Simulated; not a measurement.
# A breaking trace: 2-atom Au bridge, between Au (111) faces with pyramids, part 9 of 9

Aim: conductance and force as the electrodes are drawn apart.

The experiment to be reproduced. Chains of single gold atoms pulled in an STM with a force sensor at low temperature conduct close to 1 G0 and break at 1.5 ± 0.3 nN (Rubio-Bollinger et al., Phys. Rev. Lett. (2001), arXiv:cond-mat/0105277).

DFT PBE, plane waves, PAW; relaxation of a junction, electrodes held but for their tips (the session's first sound run).

So far. Step 14 (Relaxing the junction, displacement 1.9 Å): The largest force component on a free atom ends at 0.002 eV/Å, under the limit of 0.05. The apex atoms end 10.46 Å apart, and their nearest bridge atoms lie at 2.54 Å (Au–Au) and 2.54 Å (Au–Au). Step 16 (Relaxing the junction, box 31.6 Å, displacement 2.4 Å): The largest force component on a free atom ends at 0.016 eV/Å, under the limit of 0.05. The apex atoms end 10.96 Å apart, and their nearest bridge atoms lie at 2.54 Å (Au–Au) and 2.54 Å (Au–Au).

### 18. Transmission, box 31.6 Å, displacement 2.4 Å

This step: DFT PBE, plane waves, PAW; transmission of a junction between electrodes.

The transmission is computed for this geometry in the same way.

Contents of input.yaml:

```yaml
crystal:
  lattice:
    - [8.8246926292, 0.0, 0.0]
    - [4.4123463146, 7.6424079975, 0.0]
    - [0.0, 0.0, 31.621968648]
  atoms:
    - { symbol: Au, position: [0.722222222, 0.722222222, 0.0] }
    - { symbol: Au, position: [0.722222222, 0.055555556, 0.0] }
    - { symbol: Au, position: [0.722222222, 0.388888889, 0.0] }
    - { symbol: Au, position: [0.055555556, 0.722222222, 0.0] }
    - { symbol: Au, position: [0.055555556, 0.055555556, 0.0] }
    - { symbol: Au, position: [0.055555556, 0.388888889, 0.0] }
    - { symbol: Au, position: [0.388888889, 0.722222222, 0.0] }
    - { symbol: Au, position: [0.388888889, 0.055555556, 0.0] }
    - { symbol: Au, position: [0.388888889, 0.388888889, 0.0] }
    - { symbol: Au, position: [0.833333333, 0.833333333, 0.075952802] }
    - { symbol: Au, position: [0.833333333, 0.166666667, 0.075952802] }
    - { symbol: Au, position: [0.833333333, 0.5, 0.075952802] }
    - { symbol: Au, position: [0.166666667, 0.833333333, 0.075952802] }
    - { symbol: Au, position: [0.166666667, 0.166666667, 0.075952802] }
    - { symbol: Au, position: [0.166666667, 0.5, 0.075952802] }
    - { symbol: Au, position: [0.5, 0.833333333, 0.075952802] }
    - { symbol: Au, position: [0.5, 0.166666667, 0.075952802] }
    - { symbol: Au, position: [0.5, 0.5, 0.075952802] }
    - { symbol: Au, position: [0.944444444, 0.944444444, 0.151905604] }
    - { symbol: Au, position: [0.944444444, 0.277777778, 0.151905604] }
    - { symbol: Au, position: [0.944444444, 0.611111111, 0.151905604] }
    - { symbol: Au, position: [0.277777778, 0.944444444, 0.151905604] }
    - { symbol: Au, position: [0.277777778, 0.277777778, 0.151905604] }
    - { symbol: Au, position: [0.277777778, 0.611111111, 0.151905604] }
    - { symbol: Au, position: [0.611111111, 0.944444444, 0.151905604] }
    - { symbol: Au, position: [0.611111111, 0.277777778, 0.151905604] }
    - { symbol: Au, position: [0.611111111, 0.611111111, 0.151905604] }
    - { symbol: Au, position: [0.3882531882, 0.3882458468, 0.2217965641] }
    - { symbol: Au, position: [0.7234843838, 0.3882606461, 0.2217991564] }
    - { symbol: Au, position: [0.3882596131, 0.7234937815, 0.2217976915] }
    - { symbol: Au, position: [0.499977141, 0.5000019405, 0.2886915907] }
    - { symbol: Au, position: [0.499746491, 0.5000212807, 0.3689823484] }
    - { symbol: Au, position: [0.500253509, 0.4999787193, 0.5550648505] }
    - { symbol: Au, position: [0.500022859, 0.4999980595, 0.6353556082] }
    - { symbol: Au, position: [0.6117468118, 0.6117541532, 0.7022506348] }
    - { symbol: Au, position: [0.2765156162, 0.6117393539, 0.7022480425] }
    - { symbol: Au, position: [0.6117403869, 0.2765062185, 0.7022495074] }
    - { symbol: Au, position: [0.388888889, 0.388888889, 0.772141595] }
    - { symbol: Au, position: [0.388888889, 0.722222222, 0.772141595] }
    - { symbol: Au, position: [0.388888889, 0.055555556, 0.772141595] }
    - { symbol: Au, position: [0.722222222, 0.388888889, 0.772141595] }
    - { symbol: Au, position: [0.722222222, 0.722222222, 0.772141595] }
    - { symbol: Au, position: [0.722222222, 0.055555556, 0.772141595] }
    - { symbol: Au, position: [0.055555556, 0.388888889, 0.772141595] }
    - { symbol: Au, position: [0.055555556, 0.722222222, 0.772141595] }
    - { symbol: Au, position: [0.055555556, 0.055555556, 0.772141595] }
    - { symbol: Au, position: [0.5, 0.5, 0.848094397] }
    - { symbol: Au, position: [0.5, 0.833333333, 0.848094397] }
    - { symbol: Au, position: [0.5, 0.166666667, 0.848094397] }
    - { symbol: Au, position: [0.833333333, 0.5, 0.848094397] }
    - { symbol: Au, position: [0.833333333, 0.833333333, 0.848094397] }
    - { symbol: Au, position: [0.833333333, 0.166666667, 0.848094397] }
    - { symbol: Au, position: [0.166666667, 0.5, 0.848094397] }
    - { symbol: Au, position: [0.166666667, 0.833333333, 0.848094397] }
    - { symbol: Au, position: [0.166666667, 0.166666667, 0.848094397] }
    - { symbol: Au, position: [0.611111111, 0.611111111, 0.924047199] }
    - { symbol: Au, position: [0.611111111, 0.944444444, 0.924047199] }
    - { symbol: Au, position: [0.611111111, 0.277777778, 0.924047199] }
    - { symbol: Au, position: [0.944444444, 0.611111111, 0.924047199] }
    - { symbol: Au, position: [0.944444444, 0.944444444, 0.924047199] }
    - { symbol: Au, position: [0.944444444, 0.277777778, 0.924047199] }
    - { symbol: Au, position: [0.277777778, 0.611111111, 0.924047199] }
    - { symbol: Au, position: [0.277777778, 0.944444444, 0.924047199] }
    - { symbol: Au, position: [0.277777778, 0.277777778, 0.924047199] }
kpoints:
  mp_grid: { grid: [4, 4, 1] }
scf:
  occupations: { method: fermi_dirac, width: 0.1 }
hamiltonian:
  xc: pbe
output:
  transmission:
    leads: [[55, 0]]
    e_range: [-0.42, 0.42]
    de: 0.035
    kmesh: [4, 4]
  write_potential: true
  write_density: true
  volumetric_format: npy
```

On the command line:

```bash
dft run input.yaml --threads 16 --pin off --max-ram 61440MiB --backend cuda --events-out ev --progress --plain --runs-dir out --max-vram 78GiB
```

Numbers of over 12 decimals in the logs are rounded to 6 here.

What it wrote:

```text
Engine: dft, aarch64-unknown-linux-gnu
Pseudopotentials: kind: paw
Pseudopotential: Au, paw, valence charge 19, recommended cutoff 420 eV (normal), Au.paw
Functional definition: PBE
  parameter kappa = 0.804
  parameter beta = 0.066725
  exchange = pbe_x(kappa = kappa, mu = beta*pi^2/3)
  correlation = pbe_c(beta = beta)
[...]
Crystal: 64 atoms, lattice volume = 2132.646 Å³
Basis set: ecut = 420 eV, 41727 PW (Γ)
Bands: 730, of which v1, the nominal top of the filled ones, is band 608 counted from 1 (607 counted from 0)
Symmetry: 2 space group operations
Space group: P-1 (ITA 2), of the structure as read, at distance tolerance 1.3e-4 Å
k-points: 10 of 16
Non-local potential: Au, projectors of the file, l = 0: 3, l = 1: 2, l = 2: 2, l = 3: 1
PAW form: soft (Blöchl's): semilocal exchange-correlation on the pseudo side does not see the compensation charge
PAW one-centre angular grid: Au, 590 points (default); XC on 64 Gauss nodes
Initial density: superposition of atomic densities (neutral atoms: chi_scale 0, normalization atom), corrected by the library's trained network
Initial wavefunctions: pseudopotential atomic-orbital guess
[...]
Functional: x = pbe(κ = 0.804, μ = 0.219515), c = pbe(β = 0.066725)
SCF iter   1: F=—  HF=-841544.881369 eV  |F-HF|=—  |Δ(HF+E_count)|=         —  Δρ=3.96e-3  dr2=1.49e1  ethr=1.77e-3  ⟨swp⟩=6.0  Hψ=27790  notcnv=0  defer=527
preconditioner: auto → LDOS  [metal: Δε(μ)=0.044 eV  Ē_g=8.765 eV  σ=0.100 eV  W_gap=0.11  n_scr=576 (ndim 8)  ℏωp=21.3 eV  f_vac=0.420  D(μ)=24.76/eV (n_scr^D=110)  β→1.0]
SCF iter   2: F=—  HF=-841544.525647 eV  |F-HF|=—  |Δ(HF+E_count)|=   3.56e-1  Δρ=2.59e-3  dr2=2.04e0  ethr=1.23e-3  ⟨swp⟩=1.4  Hψ=8404  notcnv=0  defer=814
SCF iter   3: F=—  HF=-841544.425064 eV  |F-HF|=—  |Δ(HF+E_count)|=   1.01e-1  Δρ=4.66e-4  dr2=2.70e-2  ethr=1.67e-4  ⟨swp⟩=1.4  Hψ=7957  notcnv=0  defer=824
SCF iter   4: F=—  HF=-841544.432165 eV  |F-HF|=—  |Δ(HF+E_count)|=   7.10e-3  Δρ=2.42e-4  dr2=3.49e-3  ethr=2.22e-6  ⟨swp⟩=2.0  Hψ=10559  notcnv=0  defer=814
SCF iter   5: F=—  HF=-841544.442609 eV  |F-HF|=—  |Δ(HF+E_count)|=   1.04e-2  Δρ=8.55e-5  dr2=3.69e-4  ethr=2.87e-7  ⟨swp⟩=2.3  Hψ=10107  notcnv=0  defer=814
SCF iter   6: F=—  HF=-841544.420822 eV  |F-HF|=—  |Δ(HF+E_count)|=   2.18e-2  Δρ=2.81e-5  dr2=6.39e-5  ethr=3.03e-8  ⟨swp⟩=3.0  Hψ=13443  notcnv=0  defer=814
SCF iter   7: F=—  HF=-841544.441817 eV  |F-HF|=—  |Δ(HF+E_count)|=   2.10e-2  Δρ=1.01e-5  dr2=5.75e-6  ethr=5.26e-9  ⟨swp⟩=2.3  Hψ=9926  notcnv=0  defer=814
SCF iter   8: F=—  HF=-841544.441817 eV  |F-HF|=—  |Δ(HF+E_count)|=   3.37e-7  Δρ=2.94e-6  dr2=2.79e-7  ethr=4.72e-10  ⟨swp⟩=2.0  Hψ=10096  notcnv=0  defer=814
SCF iter   9: F=-841544.441817 eV  HF=-841544.441817 eV  |F-HF|=1.64e-8  |Δ(HF+E_count)|=   5.12e-8  Δρ=8.50e-7  dr2=3.00e-8  ethr=8.22e-12  ⟨swp⟩=16.6  Hψ=34619  notcnv=0
SCF 1 converged in 9 iterations: F = -841544.441817 eV  dr2 = 3.00e-8
[...]
transmission: 47 of 470 steps passed
transmission: 98 of 470 steps passed
WARN: the run was ended behind the SCF: a stop after 117 completed steps of the transmission. The result of record stands; what else was asked for is given out only as far as it was finished by then, or is formed of that. The run will not end as completed
SCF converged after 9 iterations
Free energy (F): -841544.441817 eV
Harris-Foulkes:  -841544.441817 eV  (|F-HF|=1.64e-8)
Internal energy: -841543.676588 eV  (E = F + TS)
E sigma→0 (E₀):  -841544.059202 eV
Entropy (-TS):   -0.765228 eV (-11.957 meV/atom)
Fermi energy:    7.774029 eV
--- Per-component energies (eV) ---
  E_band       = -28273.401254
  E_kinetic    = 38665.973074
  E_local      = -2028689.503631  (includes V_loc(G=0)·N_el)
  E_nonlocal   = 4765.079858
  E_hartree    = 998851.161629
  E_xc         = -14549.809181
  E_vxc        = -17553.580688  (∫ρ·V_xc dr)
  E_paw        = -621242.033685  (= ΣΔE_a)
  E_vpaw       = -23163.965454  (= ΣTr[D̂ρ^β])
  E_aug_tail   = 0.089539  (compensation charges beyond the density's cutoff)
[...]
```

It took 74 s on 1 × NVIDIA GB200 with 16 threads of Arm Neoverse V2, shared host; peak memory 8.9 GiB.

The run was cut off at the time limit after its SCF cycle had converged; no result of it is taken.

### 19. Outcome

- conductance at 0 Å: 0.921 G₀
- conductance at 0.3 Å: 0.914 G₀
- conductance at 0.6 Å: 0.881 G₀
- conductance at 1.5 Å: 0.0299 G₀
- largest mean force between two steps, from the relaxed energies: 1.68 nN
- largest force, measured: 1.5 ± 0.3 nN (Rubio-Bollinger et al., Phys. Rev. Lett. (2001), arXiv:cond-mat/0105277)

What this shows: The computed largest force of 1.7 nN stands against 1.5 ± 0.3 nN measured, within the range given. Along the trace the conductance goes from 0.921 G₀ to 0.0299 G₀. The mean force, from the relaxations' energies at zero smearing, peaks at 1.68 nN between 0.3 and 0.6 Å and falls to 0.01 nN by the last step, so the contact gives way after its peak. From the first step to the last, the distance that grows most is that between two atoms of the bridge, along the axis, from 2.76 to 5.88 Å. Only 10 atoms are free. On the relaxations' thin mesh such forces are good to some tenths of a nN. Each step is relaxed from the one before without thermal motion; a real trace also samples thermal rearrangements. Transport is coherent and elastic here: the atoms are frozen, so scattering by vibrations plays no part. The free region is short: held atoms still bear up to 0.6 eV/Å after a relaxation. Spin-orbit coupling is left out, which matters for the bands of heavy atoms. In 4 runs the program finds the step of the lead's Hamiltonian too large, so longer leads may change the transmission. One term of the program's error estimate for a conductance, of a junction or of the perfect wire, reaches 133 % in this session.

[Logs are printed without paths, hosts, clocks, repeated set-up lines and the standing remarks that a program may print on its own settings, such as how far it seeks lower states.]

[Hosts, paths, dates, database ids (printed as entryN), source tags and the programs' standing remarks are cut or masked in the printed files.]
